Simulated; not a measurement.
# KCl (Sylvite, Fm-3m): converging a phonon calculation, part 2 of 2

Wanted: convergence of the phonons of KCl (Sylvite, Fm-3m) against cost.

DFT PBE, scalar-relativistic, plane waves, PAW.

So far. Step 11 (Another k mesh, q mesh 2×2×2): The highest optical mode at the zone centre (no LO-TO term) is 125.4 cm⁻¹, +0.0 cm⁻¹ against the base run. Step 12 (Another k mesh, k-mesh 12×12×12, q mesh 2×2×2): The highest optical mode at the zone centre (no LO-TO term) is 125.4 cm⁻¹, +0.0 cm⁻¹ against the base run. The relaxed cell has a = 6.382 Å (conventional setting).

## 13. The series together (continued)

The phonon density of states, 6×6×6 = 8×8×8 = 12×12×12 has structure finer than the step of the table below, so its rows give means over 10 cm⁻¹, whole bins alone (the curve runs from 1 to 195 cm⁻¹). Peaks (cm⁻¹: height): 81.0: 0.0627, 89.0: 0.0783, 101.0: 0.0911, 131.0: 0.140, 135.0: 0.132.

The runs together. The phonon density of states, 6×6×6 = 8×8×8 = 12×12×12 by wavenumber; means over each step:

wavenumber (cm⁻¹), phonon density of states, 6×6×6 = 8×8×8 = 12×12×12 (1/cm⁻¹/cell) and a bar:
```
       10      0.000 
       20      0.001 
       30      0.004 #
       40      0.008 ##
       50      0.015 ####
       60      0.034 #########
       70      0.046 ############
       80      0.052 #############
       90      0.054 ##############
      100      0.055 ##############
      110      0.058 ###############
      120      0.073 ###################
      130      0.115 ##############################
      140      0.036 #########
      150      0.016 ####
      160      0.012 ###
      170      0.009 ##
      180      0.007 ##
      190      0.004 #
```

The runs together, line C_V. C_V, 6×6×6 = 8×8×8 = 12×12×12 against temperature:

| temperature (K) | C_V, 6×6×6 = 8×8×8 = 12×12×12 (J/mol-atom/K) |
| --- | --- |
| 0 | 0 |
| 50 | 12.3 |
| 100 | 20.4 |
| 150 | 22.7 |
| 200 | 23.7 |
| 250 | 24.1 |
| 300 | 24.4 |
| 350 | 24.5 |
| 400 | 24.6 |
| 450 | 24.7 |
| 500 | 24.7 |
| 550 | 24.8 |
| 600 | 24.8 |
| 650 | 24.8 |
| 700 | 24.8 |
| 750 | 24.8 |
| 800 | 24.9 |
| 850 | 24.9 |
| 900 | 24.9 |
| 950 | 24.9 |
| 1000 | 24.9 |

## 14. Another cutoff, cutoff 170 eV, q mesh 2×2×2

The cutoff is set to 170 eV on a small fixed q mesh.

File input.yaml:

```yaml
crystal:
  lattice:
    - [0.0, 3.1908106043, 3.1908106043]
    - [3.1908106043, 0.0, 3.1908106043]
    - [3.1908106043, 3.1908106043, 0.0]
  atoms:
    - { symbol: K, position: [0.0, 0.0, 0.0] }
    - { symbol: Cl, position: [0.5, 0.5, 0.5] }
kpoints:
  mp_grid: { grid: [8, 8, 8] }
hamiltonian:
  xc: pbe
scf:
  occupations: { method: fixed }
output:
  eigenvalues: true
phonons:
  method: dfpt
  qmesh: [2, 2, 2]
  temperatures: { t_max: 1000, t_step: 50 }
  qpath:
    path:
      - [[0.0, 0.0, 0.0], [0.5, 0.0, 0.5], [0.625, 0.25, 0.625]]
      - [[0.375, 0.375, 0.75], [0.0, 0.0, 0.0], [0.5, 0.5, 0.5], [0.5, 0.25, 0.75], [0.5, 0.0, 0.5]]
    npoints: 10
basis:
  ecutwfc: 170
```

On the command line:

```sh
$ dft run input.yaml --threads 4 --pin off --max-ram 7168MiB --backend cpu --events-out ev --progress --plain --runs-dir out
```

Elapsed: 5.8 s, on 4 threads of Arm Neoverse V1, shared host; peak memory 0.44 GiB.

The run finished; it serves as a test, and its numbers are not taken as the result.

## 15. Another cutoff, cutoff 230 eV, q mesh 2×2×2

The cutoff is set to 230 eV on a small fixed q mesh.

input.yaml: that of step 14 with these lines changed.

```diff
@@ -26,2 +26,2 @@
 basis:
-  ecutwfc: 170
+  ecutwfc: 230
```

Run time: 8.1 s. Hardware: 4 threads; peak memory 0.48 GiB; 29 s of CPU time.

The run finished; it serves as a test, and its numbers are not taken as the result.

## 16. Another cutoff, cutoff 290 eV, q mesh 2×2×2

The cutoff is set to 290 eV on a small fixed q mesh.

input.yaml: that of step 15 with these lines changed.

```diff
@@ -26,2 +26,2 @@
 basis:
-  ecutwfc: 230
+  ecutwfc: 290
```

The job ended after 12 s (4 threads; peak memory 0.5 GiB).

The run finished; it serves as a test, and its numbers are not taken as the result.

## 17. Another cutoff, cutoff 360 eV, q mesh 2×2×2

The cutoff is set to 360 eV on a small fixed q mesh.

input.yaml: that of step 16 with these lines changed.

```diff
@@ -26,2 +26,2 @@
 basis:
-  ecutwfc: 290
+  ecutwfc: 360
```

The job ended after 14 s (4 threads; peak memory 0.57 GiB; 54 s of CPU time).

The highest optical mode at the zone centre (no LO-TO term) is 125.3 cm⁻¹, -0.0 cm⁻¹ against the base run.

## 18. Another cutoff, cutoff 550 eV, q mesh 2×2×2

The cutoff is set to 550 eV on a small fixed q mesh.

input.yaml: that of step 17 with these lines changed.

```diff
@@ -26,2 +26,2 @@
 basis:
-  ecutwfc: 360
+  ecutwfc: 550
```

Run time: 24 s. Hardware: 4 threads; peak memory 0.74 GiB; 93 s of CPU time.

The highest optical mode at the zone centre (no LO-TO term) is 125.4 cm⁻¹, +0.0 cm⁻¹ against the base run.

## 19. Outcome

```
mean frequency, q mesh 2×2×2                                             : 107 cm⁻¹
mean frequency, q mesh 3×3×3                                             : 107 cm⁻¹
mean frequency, q mesh 6×6×6                                             : 107 cm⁻¹
highest optical mode at the zone centre (no LO-TO term), k-mesh 2×2×2    : 119 cm⁻¹
highest optical mode at the zone centre (no LO-TO term), k-mesh 4×4×4    : 125 cm⁻¹
highest optical mode at the zone centre (no LO-TO term), k-mesh 6×6×6    : 125 cm⁻¹
highest optical mode at the zone centre (no LO-TO term), k-mesh 8×8×8    : 125 cm⁻¹
highest optical mode at the zone centre (no LO-TO term), k-mesh 12×12×12 : 125 cm⁻¹
highest optical mode at the zone centre (no LO-TO term), cutoff 170 eV   : 157 cm⁻¹
highest optical mode at the zone centre (no LO-TO term), cutoff 230 eV   : 120 cm⁻¹
highest optical mode at the zone centre (no LO-TO term), cutoff 290 eV   : 127 cm⁻¹
highest optical mode at the zone centre (no LO-TO term), cutoff 360 eV   : 125 cm⁻¹
highest optical mode at the zone centre (no LO-TO term), cutoff 550 eV   : 125 cm⁻¹
```

What this shows: Over the whole q mesh series, coarse runs included, the mean frequency runs from 106.9 to 107.0 cm⁻¹; from 2×2×2 on it stays within 0.1 cm⁻¹ of the finest run (6×6×6), against a tolerance of 1.1. The k mesh changes along this series too, so part of the change is its. Over the whole k mesh series, coarse runs included, the lowest mode on the q mesh (acoustic modes at Γ apart) runs from 53.6 to 59.6 cm⁻¹; from 4×4×4 on all solved modes stay within 0.1 cm⁻¹ of the finest run (12×12×12), against a tolerance of 1.5. Over the whole cutoff series, coarse runs included, the lowest mode on the q mesh (acoustic modes at Γ apart) runs from 53.1 to 59.6 cm⁻¹; from 290 eV on all solved modes stay within 1.1 cm⁻¹ of the finest run (550 eV), against a tolerance of 1.5. All runs share the cell relaxed at the base settings, which is not exactly at rest under another k mesh or cutoff. These are harmonic frequencies at zero temperature: anharmonic shifts, linewidths and thermal expansion are left out.

[Logs are printed without paths, hosts, clocks, repeated set-up lines and the standing remarks that a program may print on its own settings, such as how far it seeks lower states.]

[Hosts, paths, dates, database ids (printed as entryN), source tags and the programs' standing remarks are cut or masked in the printed files.]
